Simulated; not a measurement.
# NbInO4 (P2/c): the host for defect calculations

Aim: the runs on the perfect crystal NbInO4 (P2/c) that a defect calculation needs first.

Calculated with an electronic-structure code; plane-wave PAW DFT, PBEsol; single point of the host's primitive cell on a dense mesh; PAW set soft_1, in the first sound run; inputs show where later runs differ.

### Step 1. The structure

Symmetry: P2/c, No. 13, monoclinic system. The conventional cell has a = 4.850 Å, b = 5.796 Å, c = 5.143 Å, α = 90.00°, β = 91.00°, γ = 90.00°. Nearest to Nb lie 6 O at 1.88 to 2.14 Å. Nearest to In lie 6 O at 2.12 to 2.24 Å. O has 1 Nb at 1.88 Å and 2 In at 2.15 to 2.24 Å nearest. Nearest to O lie 2 Nb at 1.98 to 2.14 Å and 1 In at 2.12 Å. Farther neighbours and most contacts between anions are not listed.

### Step 2. Primitive cell on a dense mesh

A dense mesh gives the host's converged energy, against which the supercell's sampling is tested.

The input, dense/input.yaml:

```yaml
crystal:
  lattice:
    - [4.8496088801, 0.0, -0.0058296174]
    - [0.0, 5.7962844122, 0.0]
    - [-0.083586425, 0.0, 5.1426104339]
  atoms:
    - { symbol: Nb, position: [0.0, 0.8233100874, 0.75] }
    - { symbol: Nb, position: [0.0, 0.1766899126, 0.25] }
    - { symbol: In, position: [0.5, 0.3193637696, 0.75] }
    - { symbol: In, position: [0.5, 0.6806362304, 0.25] }
    - { symbol: O, position: [0.2595507544, 0.3807386843, 0.4008328456] }
    - { symbol: O, position: [0.7404492456, 0.3807386843, 0.0991671544] }
    - { symbol: O, position: [0.7404492456, 0.6192613157, 0.5991671544] }
    - { symbol: O, position: [0.2595507544, 0.6192613157, 0.9008328456] }
    - { symbol: O, position: [0.2143905859, 0.8980617371, 0.4376392014] }
    - { symbol: O, position: [0.7856094141, 0.8980617371, 0.0623607986] }
    - { symbol: O, position: [0.7856094141, 0.1019382629, 0.5623607986] }
    - { symbol: O, position: [0.2143905859, 0.1019382629, 0.9376392014] }
basis:
  ecutwfc: 420
  xc_grid: 2
hamiltonian:
  xc: pbesol
  pseudopotentials: { kind: paw, paw: { folder: soft_1 }, xc_functional: pbe }
kpoints:
  mp_grid: { grid: [6, 5, 6] }
scf:
  occupations: { method: fermi_dirac, width: 0.01 }
  max_iter: 80
```

Started as:

```bash
$ dft run input.yaml --threads 4 --pin off --max-ram 15073MiB --backend cpu --events-out ev --progress --plain --runs-dir out
```

Numbers of over 12 decimals in the logs are rounded to 6 here.

The program printed:

```text
Engine: dft, aarch64-unknown-linux-gnu
Pseudopotentials: kind: paw
Pseudopotential: Nb, paw, valence charge 13, recommended cutoff 420 eV (normal), soft_1/Nb.paw
Pseudopotential: In, paw, valence charge 13, recommended cutoff 420 eV (normal), soft_1/In.paw
Pseudopotential: O, paw, valence charge 6, recommended cutoff 420 eV (normal), soft_1/O.paw
Functional definition: PBEsol
  exchange = pbesol_x
  correlation = pbesol_c
Crystal: 12 atoms, lattice volume = 144.554 Å³
Basis set: ecut = 420 eV, 2833 PW (Γ), exchange–correlation on 72×80×72 points (8 copies of the dense FFT grid, shifted against one another)
Bands: 62, of which v1, the nominal top of the filled ones, is band 50 counted from 1 (49 counted from 0)
Symmetry: 4 space group operations
Space group: P2/c (ITA 13), of the structure as read, at distance tolerance 5.2e-5 Å
k-points: 60 of 180
Non-local potential: Nb, projectors of the file, l = 0: 3, l = 1: 2, l = 2: 2, l = 3: 1
Non-local potential: In, projectors of the file, l = 0: 2, l = 1: 2, l = 2: 2, l = 3: 1
Non-local potential: O, projectors of the file, l = 0: 2, l = 1: 2, l = 2: 1
PAW form: soft (Blöchl's): semilocal exchange-correlation on the pseudo side does not see the compensation charge
PAW frozen core: Nb, regenerated for the run's functional, and the local potential with it (the file was generated under x = pbe(κ = 0.804, μ = 0.219515), c = pbe(β = 0.066725))
PAW frozen core: In, regenerated for the run's functional, and the local potential with it (the file was generated under x = pbe(κ = 0.804, μ = 0.219515), c = pbe(β = 0.066725))
PAW frozen core: O, regenerated for the run's functional, and the local potential with it (the file was generated under x = pbe(κ = 0.804, μ = 0.219515), c = pbe(β = 0.066725))
PAW one-centre angular grid: Nb, 590 points (default); XC on 64 Gauss nodes
PAW one-centre angular grid: In, 590 points (default); XC on 64 Gauss nodes
PAW one-centre angular grid: O, 110 points (default); XC on 64 Gauss nodes
Initial density: superposition of atomic densities (chi_scale 0.1, normalization cell, long waves kept (reshape's long-wave potential 0.01 eV rms))
Initial wavefunctions: pseudopotential atomic-orbital guess
Functional: x = pbesol(κ = 0.804, μ = 0.123457), c = pbesol(β = 0.046)
SCF iter   1: F=—  HF=-24537.814354 eV  |F-HF|=—  |Δ(HF+E_count)|=         —  Δρ=8.18e-2  dr2=9.29e0  ethr=3.10e-3  ⟨swp⟩=6.0  Hψ=13891  notcnv=0  defer=13
preconditioner: auto → Resta (q_TF=auto, 2.566 Å⁻¹)  ε∞=4.3  [insulator: Δε(μ)=4.102 eV  Ē_g=16.764 eV  σ=0.010 eV  W_gap=1.00  n_scr=38 (ndim 8)  ℏωp=30.3 eV  f_vac=0.000  D(μ)=0.00/eV (n_scr^D=0)  ε∞_Penn≈4.3]
SCF iter   2: F=—  HF=-24536.276310 eV  |F-HF|=—  |Δ(HF+E_count)|=    1.54e0  Δρ=4.08e-2  dr2=2.19e0  ethr=3.10e-3  ⟨swp⟩=2.0  Hψ=6798  notcnv=0  defer=277
SCF iter   3: F=—  HF=-24535.845807 eV  |F-HF|=—  |Δ(HF+E_count)|=   4.31e-1  Δρ=6.05e-3  dr2=3.65e-2  ethr=2.19e-3  ⟨swp⟩=2.1  Hψ=5294  notcnv=0  defer=277
SCF iter   4: F=—  HF=-24535.851891 eV  |F-HF|=—  |Δ(HF+E_count)|=   6.08e-3  Δρ=1.28e-3  dr2=2.28e-3  ethr=3.65e-5  ⟨swp⟩=2.7  Hψ=6705  notcnv=0  defer=97
automatic band count: iteration 4 solves 59 bands in place of 62: the levels show a gap, and the empty bands left out lie too high to hold charge; the band table lists the bands solved (type scf.n_extra_bands for more)
SCF iter   5: F=—  HF=-24535.853555 eV  |F-HF|=—  |Δ(HF+E_count)|=   1.66e-3  Δρ=2.74e-4  dr2=1.38e-4  ethr=2.28e-6  ⟨swp⟩=2.0  Hψ=5317  notcnv=0  defer=97
SCF iter   6: F=—  HF=-24535.853673 eV  |F-HF|=—  |Δ(HF+E_count)|=   1.18e-4  Δρ=9.44e-5  dr2=1.48e-5  ethr=1.38e-7  ⟨swp⟩=2.0  Hψ=5591  notcnv=0  defer=97
SCF iter   7: F=—  HF=-24535.853682 eV  |F-HF|=—  |Δ(HF+E_count)|=   8.59e-6  Δρ=3.08e-5  dr2=1.52e-6  ethr=1.48e-8  ⟨swp⟩=2.0  Hψ=5927  notcnv=0  defer=97
SCF iter   8: F=-24535.853682 eV  HF=-24535.853682 eV  |F-HF|=7.45e-9  |Δ(HF+E_count)|=   7.34e-7  Δρ=6.88e-6  dr2=7.22e-8  ethr=1.45e-10  ⟨swp⟩=1.7  Hψ=9710  notcnv=0
SCF 1 converged in 8 iterations: F = -24535.853682 eV  dr2 = 7.22e-8
  greatest PAW one-centre occupation: 0.998 electrons in one spin orbital (limit 2), on the Nb atom at site 1 (counted from 0), in its partial waves of l = 0
SCF converged after 8 iterations
Free energy (F): -24535.853682 eV
Harris-Foulkes:  -24535.853682 eV  (|F-HF|=7.45e-9)
Internal energy: -24535.853682 eV  (E = F + TS)
E sigma→0 (E₀):  -24535.853682 eV
Fermi energy:    10.383966 eV
--- Per-component energies (eV) ---
  E_band       = -320.560936
  E_kinetic    = 2532.039209
  E_local      = -6258.439208  (includes V_loc(G=0)·N_el)
  E_nonlocal   = 1265.328671
  E_hartree    = 2293.787199
  E_xc         = -1173.811988
  E_vxc        = -1300.181448  (∫ρ·V_xc dr)
  E_paw        = -15590.452414  (= ΣΔE_a)
  E_vpaw       = -1146.887933  (= ΣTr[D̂ρ^β])
  E_aug_tail   = 0.006270  (compensation charges beyond the density's cutoff)
  E_ewald      = -7605.442950
  E_core_change = 1.131529  (= ΣΔE_core)
  E_smearing   = -0.000000  (= −TS)
  E_closure    = -0.000000  (closes the sum)
  Σ components = -24535.853682   (vs F -24535.853682, Δ=0.00e0)
```

The job ended after 7.8 s (4 threads of Arm Neoverse V1, shared host; peak memory 0.74 GiB).

### Step 3. Self-consistent run

This step: plane-wave PAW DFT, PBEsol; single point of the defect-free supercell, a test of its k-points; PAW set soft_1.

System of this step: NbInO4 (P2/c). Symmetry: P2/c, No. 13, monoclinic system. The conventional cell has a = 4.850 Å, b = 5.796 Å, c = 5.143 Å, α = 90.00°, β = 91.00°, γ = 90.00°. Nearest to Nb lie 6 O at 1.88 to 2.14 Å. In has 6 O at 2.12 to 2.24 Å nearest. Nearest to O lie 1 Nb at 1.88 Å and 2 In at 2.15 to 2.24 Å. Nearest to O lie 2 Nb at 1.98 to 2.14 Å and 1 In at 2.12 Å. Farther neighbours and most contacts between anions are not listed.

The input, pristine.sampling/input.yaml:

```yaml
crystal:
  lattice:
    - [-0.083586425, 5.7962844122, 5.1426104339]
    - [4.7660224551, 0.0, 5.1367808164]
    - [4.8496088801, 5.7962844122, -0.0058296174]
  atoms:
    - { symbol: Nb, position: [0.2866550437, 0.4633449563, 0.5366550437] }
    - { symbol: Nb, position: [0.7866550437, 0.9633449563, 0.0366550437] }
    - { symbol: Nb, position: [0.2133449563, 0.0366550437, 0.9633449563] }
    - { symbol: Nb, position: [0.7133449563, 0.5366550437, 0.4633449563] }
    - { symbol: In, position: [0.2846818848, 0.4653181152, 0.0346818848] }
    - { symbol: In, position: [0.7846818848, 0.9653181152, 0.5346818848] }
    - { symbol: In, position: [0.2153181152, 0.0346818848, 0.4653181152] }
    - { symbol: In, position: [0.7153181152, 0.5346818848, 0.9653181152] }
    - { symbol: O, position: [0.2610103878, 0.1398224579, 0.1197282965] }
    - { symbol: O, position: [0.7610103878, 0.6398224579, 0.6197282965] }
    - { symbol: O, position: [0.3697282965, 0.7294388578, 0.0110103878] }
    - { symbol: O, position: [0.8697282965, 0.2294388578, 0.5110103878] }
    - { symbol: O, position: [0.2389896122, 0.3601775421, 0.3802717035] }
    - { symbol: O, position: [0.7389896122, 0.8601775421, 0.8802717035] }
    - { symbol: O, position: [0.1302717035, 0.7705611422, 0.4889896122] }
    - { symbol: O, position: [0.6302717035, 0.2705611422, 0.9889896122] }
    - { symbol: O, position: [0.0606551763, 0.3769840251, 0.8374065607] }
    - { symbol: O, position: [0.5606551763, 0.8769840251, 0.3374065607] }
    - { symbol: O, position: [0.0874065607, 0.9749542378, 0.8106551763] }
    - { symbol: O, position: [0.5874065607, 0.4749542378, 0.3106551763] }
    - { symbol: O, position: [0.4393448237, 0.1230159749, 0.6625934393] }
    - { symbol: O, position: [0.9393448237, 0.6230159749, 0.1625934393] }
    - { symbol: O, position: [0.4125934393, 0.5250457622, 0.6893448237] }
    - { symbol: O, position: [0.9125934393, 0.0250457622, 0.1893448237] }
basis:
  ecutwfc: 420
  xc_grid: 2
hamiltonian:
  xc: pbesol
  pseudopotentials: { kind: paw, paw: { folder: soft_1 }, xc_functional: pbe }
kpoints:
  mp_grid: { grid: [1, 1, 1], shift: [0.25, 0.25, 0.25] }
scf:
  occupations: { method: fermi_dirac, width: 0.01 }
  max_iter: 80
```

The program printed:

```text
[...]
Crystal: 24 atoms, lattice volume = 289.109 Å³
Basis set: ecut = 420 eV, 5665 PW (Γ), exchange–correlation on 108×96×108 points (8 copies of the dense FFT grid, shifted against one another)
Bands: 124, of which v1, the nominal top of the filled ones, is band 100 counted from 1 (99 counted from 0)
Symmetry: 4 space group operations
k-points: 1
[...]
SCF iter   1: F=—  HF=-49075.493217 eV  |F-HF|=—  |Δ(HF+E_count)|=         —  Δρ=8.18e-2  dr2=1.84e1  ethr=3.10e-3  ⟨swp⟩=6.0  Hψ=435  notcnv=0  defer=2
[...]
SCF iter   9: F=-49071.622013 eV  HF=-49071.622013 eV  |F-HF|=2.17e-9  |Δ(HF+E_count)|=   1.59e-8  Δρ=1.51e-6  dr2=7.99e-9  ethr=1.45e-10  ⟨swp⟩=2.0  Hψ=212  notcnv=0
SCF 1 converged in 9 iterations: F = -49071.622013 eV  dr2 = 7.99e-9
[...]
SCF converged after 9 iterations
Free energy (F): -49071.622013 eV
[...]
Internal energy: -49071.622013 eV  (E = F + TS)
E sigma→0 (E₀):  -49071.622013 eV
Fermi energy:    10.531515 eV
[...]
```

Wall time 1.3 s (4 threads); peak memory 0.54 GiB; 4.3 s of CPU time.

This step gave:

* energy over dense mesh: 0.003556 eV/atom

### Step 4. Defect free supercell relaxed from its symmetric sites

This cell, the one that will hold the defects, is built from the relaxed host. Its coarser k-points can move the atoms a little, so it is relaxed from the symmetric sites, as the reference for the test of stability.

This step: plane-wave PAW DFT, PBEsol; relaxation of the defect-free supercell from its symmetric sites; PAW set soft_1.

pristine.symmetric/input.yaml, as its differences from pristine.sampling/input.yaml of step 3:

```diff
@@ -41 +41,12 @@
   max_iter: 80
+output:
+  forces: true
+relax:
+  f_tol: 0.01
+  max_steps: 60
+  escape_saddle: false
+checkpoint:
+  write: "../pristine.symmetric.run"
+  compress: false
+  write_wavefunctions: false
+  write_every: 100000
```

The program printed:

```text
[... repeated set-up lines and file paths are left out, and long positions are rounded to six places ...]
[...]
Crystal: 24 atoms, lattice volume = 289.109 Å³
Basis set: ecut = 420 eV, 5665 PW (Γ), exchange–correlation on 108×96×108 points (8 copies of the dense FFT grid, shifted against one another)
Bands: 124, of which v1, the nominal top of the filled ones, is band 100 counted from 1 (99 counted from 0)
Symmetry: 4 space group operations
k-points: 1
[...]
SCF iter   1: F=—  HF=-49075.493218 eV  |F-HF|=—  |Δ(HF+E_count)|=         —  Δρ=8.18e-2  dr2=1.84e1  ethr=3.10e-3  ⟨swp⟩=6.0  Hψ=435  notcnv=0  defer=2
[...]
SCF iter   8: F=-49071.622013 eV  HF=-49071.622013 eV  |F-HF|=1.46e-7  |Δ(HF+E_count)|=   1.41e-6  Δρ=9.79e-6  dr2=2.85e-7  ethr=1.25e-9  ⟨swp⟩=4.0  Hψ=372  notcnv=0
SCF 1 converged in 8 iterations: F = -49071.622013 eV  dr2 = 2.85e-7
[...]
relax step   1: F+E_penalty+E_count = -49071.62201269 eV  Δ(F+E_penalty+E_count) = +0.000e0 eV  max|allowed force component| = 4.364e-1 eV/Å  Δτ_max = 0.0000 Å  (8 SCF iters, dr2 threshold 2.50e-6 eV, accepted)
[... the SCF cycles and remarks between the steps are left out from here to the last step ...]
relax step   2: F+E_penalty+E_count = -49071.72899737 eV  Δ(F+E_penalty+E_count) = -1.070e-1 eV  max|allowed force component| = 1.968e-1 eV/Å  Δτ_max = 0.0550 Å  (6 SCF iters, dr2 threshold 1.19e-5 eV, accepted)
relax step   3: F+E_penalty+E_count = -49071.74850011 eV  Δ(F+E_penalty+E_count) = -1.950e-2 eV  max|allowed force component| = 1.284e-1 eV/Å  Δτ_max = 0.0331 Å  (6 SCF iters, dr2 threshold 2.42e-6 eV, accepted)
relax step   4: F+E_penalty+E_count = -49071.75728812 eV  Δ(F+E_penalty+E_count) = -8.788e-3 eV  max|allowed force component| = 9.129e-2 eV/Å  Δτ_max = 0.0146 Å  (6 SCF iters, dr2 threshold 3.35e-6 eV, accepted)
relax step   5: F+E_penalty+E_count = -49071.75576830 eV  Δ(F+E_penalty+E_count) = +1.520e-3 eV  max|allowed force component| = 2.523e-1 eV/Å  Δτ_max = 0.0162 Å  (6 SCF iters, dr2 threshold 3.55e-6 eV, rejected (line search))
relax step   6: F+E_penalty+E_count = -49071.76078219 eV  Δ(F+E_penalty+E_count) = -3.494e-3 eV  max|allowed force component| = 2.184e-2 eV/Å  Δτ_max = 0.0079 Å  (7 SCF iters, accepted)
relax step   7: F+E_penalty+E_count = -49071.76086606 eV  Δ(F+E_penalty+E_count) = -8.386e-5 eV  max|allowed force component| = 1.140e-2 eV/Å  Δτ_max = 0.0017 Å  (6 SCF iters, accepted)
SCF iter   1: F=—  HF=-49071.761091 eV  |F-HF|=—  |Δ(HF+E_count)|=         —  Δρ=9.88e-5  dr2=1.85e-5  ethr=8.01e-8  ⟨swp⟩=2.0  Hψ=235  notcnv=0  defer=16
[...]
SCF iter   4: F=-49071.760896 eV  HF=-49071.760896 eV  |F-HF|=2.95e-8  |Δ(HF+E_count)|=   8.77e-8  Δρ=5.38e-6  dr2=9.40e-8  ethr=5.00e-11  ⟨swp⟩=3.0  Hψ=419  notcnv=0
SCF 8 converged in 4 iterations: F = -49071.760896 eV  dr2 = 9.40e-8
relax step   8: F+E_penalty+E_count = -49071.76089623 eV  Δ(F+E_penalty+E_count) = -3.017e-5 eV  max|allowed force component| = 3.909e-3 eV/Å  Δτ_max = 0.0007 Å  (4 SCF iters, accepted)
SCF converged after 4 iterations
Free energy (F): -49071.760896 eV
[...]
Internal energy: -49071.760896 eV  (E = F + TS)
E sigma→0 (E₀):  -49071.760896 eV
Fermi energy:    10.459626 eV
[...]
--- Forces (eV/Å), atoms counted from 1 ---
  atom   1  Nb     0.00315521     0.00390896     0.00199589
  atom   2  Nb     0.00315521     0.00390896     0.00199589
  atom   3  Nb    -0.00315521    -0.00390896    -0.00199589
  atom   4  Nb    -0.00315521    -0.00390896    -0.00199589
  atom   5  In    -0.00078046    -0.00125579     0.00197742
  atom   6  In    -0.00078046    -0.00125579     0.00197742
  atom   7  In     0.00078046     0.00125579    -0.00197742
  atom   8  In     0.00078046     0.00125579    -0.00197742
  atom   9  O      0.00140909     0.00100787     0.00100132
  atom  10  O      0.00140909     0.00100787     0.00100132
  atom  11  O      0.00008625     0.00102978     0.00056212
  atom  12  O      0.00008625     0.00102978     0.00056212
  atom  13  O     -0.00140909    -0.00100787    -0.00100132
  atom  14  O     -0.00140909    -0.00100787    -0.00100132
  atom  15  O     -0.00008625    -0.00102978    -0.00056212
  atom  16  O     -0.00008625    -0.00102978    -0.00056212
  atom  17  O     -0.00127447    -0.00084557     0.00142442
  atom  18  O     -0.00127447    -0.00084557     0.00142442
  atom  19  O      0.00010212    -0.00038473     0.00013363
  atom  20  O      0.00010212    -0.00038473     0.00013363
  atom  21  O      0.00127447     0.00084557    -0.00142442
  atom  22  O      0.00127447     0.00084557    -0.00142442
  atom  23  O     -0.00010212     0.00038473    -0.00013363
  atom  24  O     -0.00010212     0.00038473    -0.00013363
  max |Σ_I F_I| component: 1.19e-18 eV/Å
--- Relaxed structure (8 steps of the walk, 7 accepted, 0 SCFs on fresh bases) ---
  F+E_penalty+E_count = -49071.76089623 eV   max|allowed force component| = 3.909e-3 eV/Å
  atoms:
    - { symbol: Nb, position: [0.280875, 0.467719, 0.533442] }
    - { symbol: Nb, position: [0.780875, 0.967719, 0.033442] }
    - { symbol: Nb, position: [0.219125, 0.032281, 0.966558] }
    - { symbol: Nb, position: [0.719125, 0.532281, 0.466558] }
    - { symbol: In, position: [0.281600, 0.468345, 0.031286] }
    - { symbol: In, position: [0.781600, 0.968345, 0.531286] }
    - { symbol: In, position: [0.218400, 0.031655, 0.468714] }
    - { symbol: In, position: [0.718400, 0.531655, 0.968714] }
    - { symbol: O, position: [0.268990, 0.135717, 0.120600] }
    - { symbol: O, position: [0.768990, 0.635717, 0.620600] }
    - { symbol: O, position: [0.369202, 0.725026, 0.017996] }
    - { symbol: O, position: [0.869202, 0.225026, 0.517996] }
    - { symbol: O, position: [0.231010, 0.364283, 0.379400] }
    - { symbol: O, position: [0.731010, 0.864283, 0.879400] }
    - { symbol: O, position: [0.130798, 0.774974, 0.482004] }
    - { symbol: O, position: [0.630798, 0.274974, 0.982004] }
    - { symbol: O, position: [0.067756, 0.380436, 0.841325] }
    - { symbol: O, position: [0.567756, 0.880436, 0.341325] }
    - { symbol: O, position: [0.087816, 0.964344, 0.817593] }
    - { symbol: O, position: [0.587816, 0.464344, 0.317593] }
    - { symbol: O, position: [0.432244, 0.119564, 0.658675] }
    - { symbol: O, position: [0.932244, 0.619564, 0.158675] }
    - { symbol: O, position: [0.412184, 0.535656, 0.682407] }
    - { symbol: O, position: [0.912184, 0.035656, 0.182407] }
```

The job ended after 8.2 s (4 threads; peak memory 0.56 GiB; 29 s of CPU time).

Step by step:

| step | energy less that of the first step (eV) | largest force component (eV/Å) |
| --- | --- | --- |
| 1 | 0.0000 | 0.4364 |
| 2 | -0.1070 | 0.1968 |
| 3 | -0.1265 | 0.1284 |
| 4 | -0.1353 | 0.0913 |
| 5 | -0.1338 | 0.2523 |
| 6 | -0.1388 | 0.0218 |
| 7 | -0.1389 | 0.0114 |
| 8 | -0.1389 | 0.0039 |

Relaxation step 5 was tried and not accepted.

The run keeps the 4 symmetry operations that it works with, so distortions that break them were not tested.

The atoms that moved most (Å):

| atom | dx | dy | dz | length |
| --- | --- | --- | --- | --- |
| O17 | 0.035 | 0.064 | 0.054 | 0.091 |
| O18 | 0.035 | 0.064 | 0.054 | 0.091 |
| O22 | -0.035 | -0.064 | -0.054 | 0.091 |
| O21 | -0.035 | -0.064 | -0.054 | 0.091 |
| O24 | 0.017 | -0.043 | 0.052 | 0.070 |
| O20 | -0.017 | 0.043 | -0.052 | 0.070 |
| O19 | -0.017 | 0.043 | -0.052 | 0.070 |
| O23 | 0.017 | -0.043 | 0.052 | 0.070 |

Final coordinates:

```
Nb In O
1.0
    -0.08359    5.79628    5.14261
     4.76602    0.00000    5.13678
     4.84961    5.79628   -0.00583
Nb In O
4 4 16
Direct
  0.28088 0.46772 0.53344
  0.78088 0.96772 0.03344
  0.21912 0.03228 0.96656
  0.71912 0.53228 0.46656
  0.28160 0.46835 0.03129
  0.78160 0.96835 0.53129
  0.21840 0.03165 0.46871
  0.71840 0.53165 0.96871
  0.26899 0.13572 0.12060
  0.76899 0.63572 0.62060
  0.36920 0.72503 0.01800
  0.86920 0.22503 0.51800
  0.23101 0.36428 0.37940
  0.73101 0.86428 0.87940
  0.13080 0.77497 0.48200
  0.63080 0.27497 0.98200
  0.06776 0.38044 0.84133
  0.56776 0.88044 0.34133
  0.08782 0.96434 0.81759
  0.58782 0.46434 0.31759
  0.43224 0.11956 0.65867
  0.93224 0.61956 0.15867
  0.41218 0.53566 0.68241
  0.91218 0.03566 0.18241
```

The relaxation ends 5.8 meV an atom lower, with a largest force component of 0.0039 eV/Å.

(Part 1 of 2 ends here.)

[Logs are printed without paths, hosts, clocks, repeated set-up lines and the standing remarks that a program may print on its own settings, such as how far it seeks lower states.]

[Hosts, paths, dates, database ids (printed as entryN), source tags and the programs' standing remarks are cut or masked in the printed files.]

[Runs of the host that timed out are not shown.]

[For some hosts the program warned that the k-mesh of the response run may be too coarse for force constants and the static dielectric constant; such warnings are not always shown.]
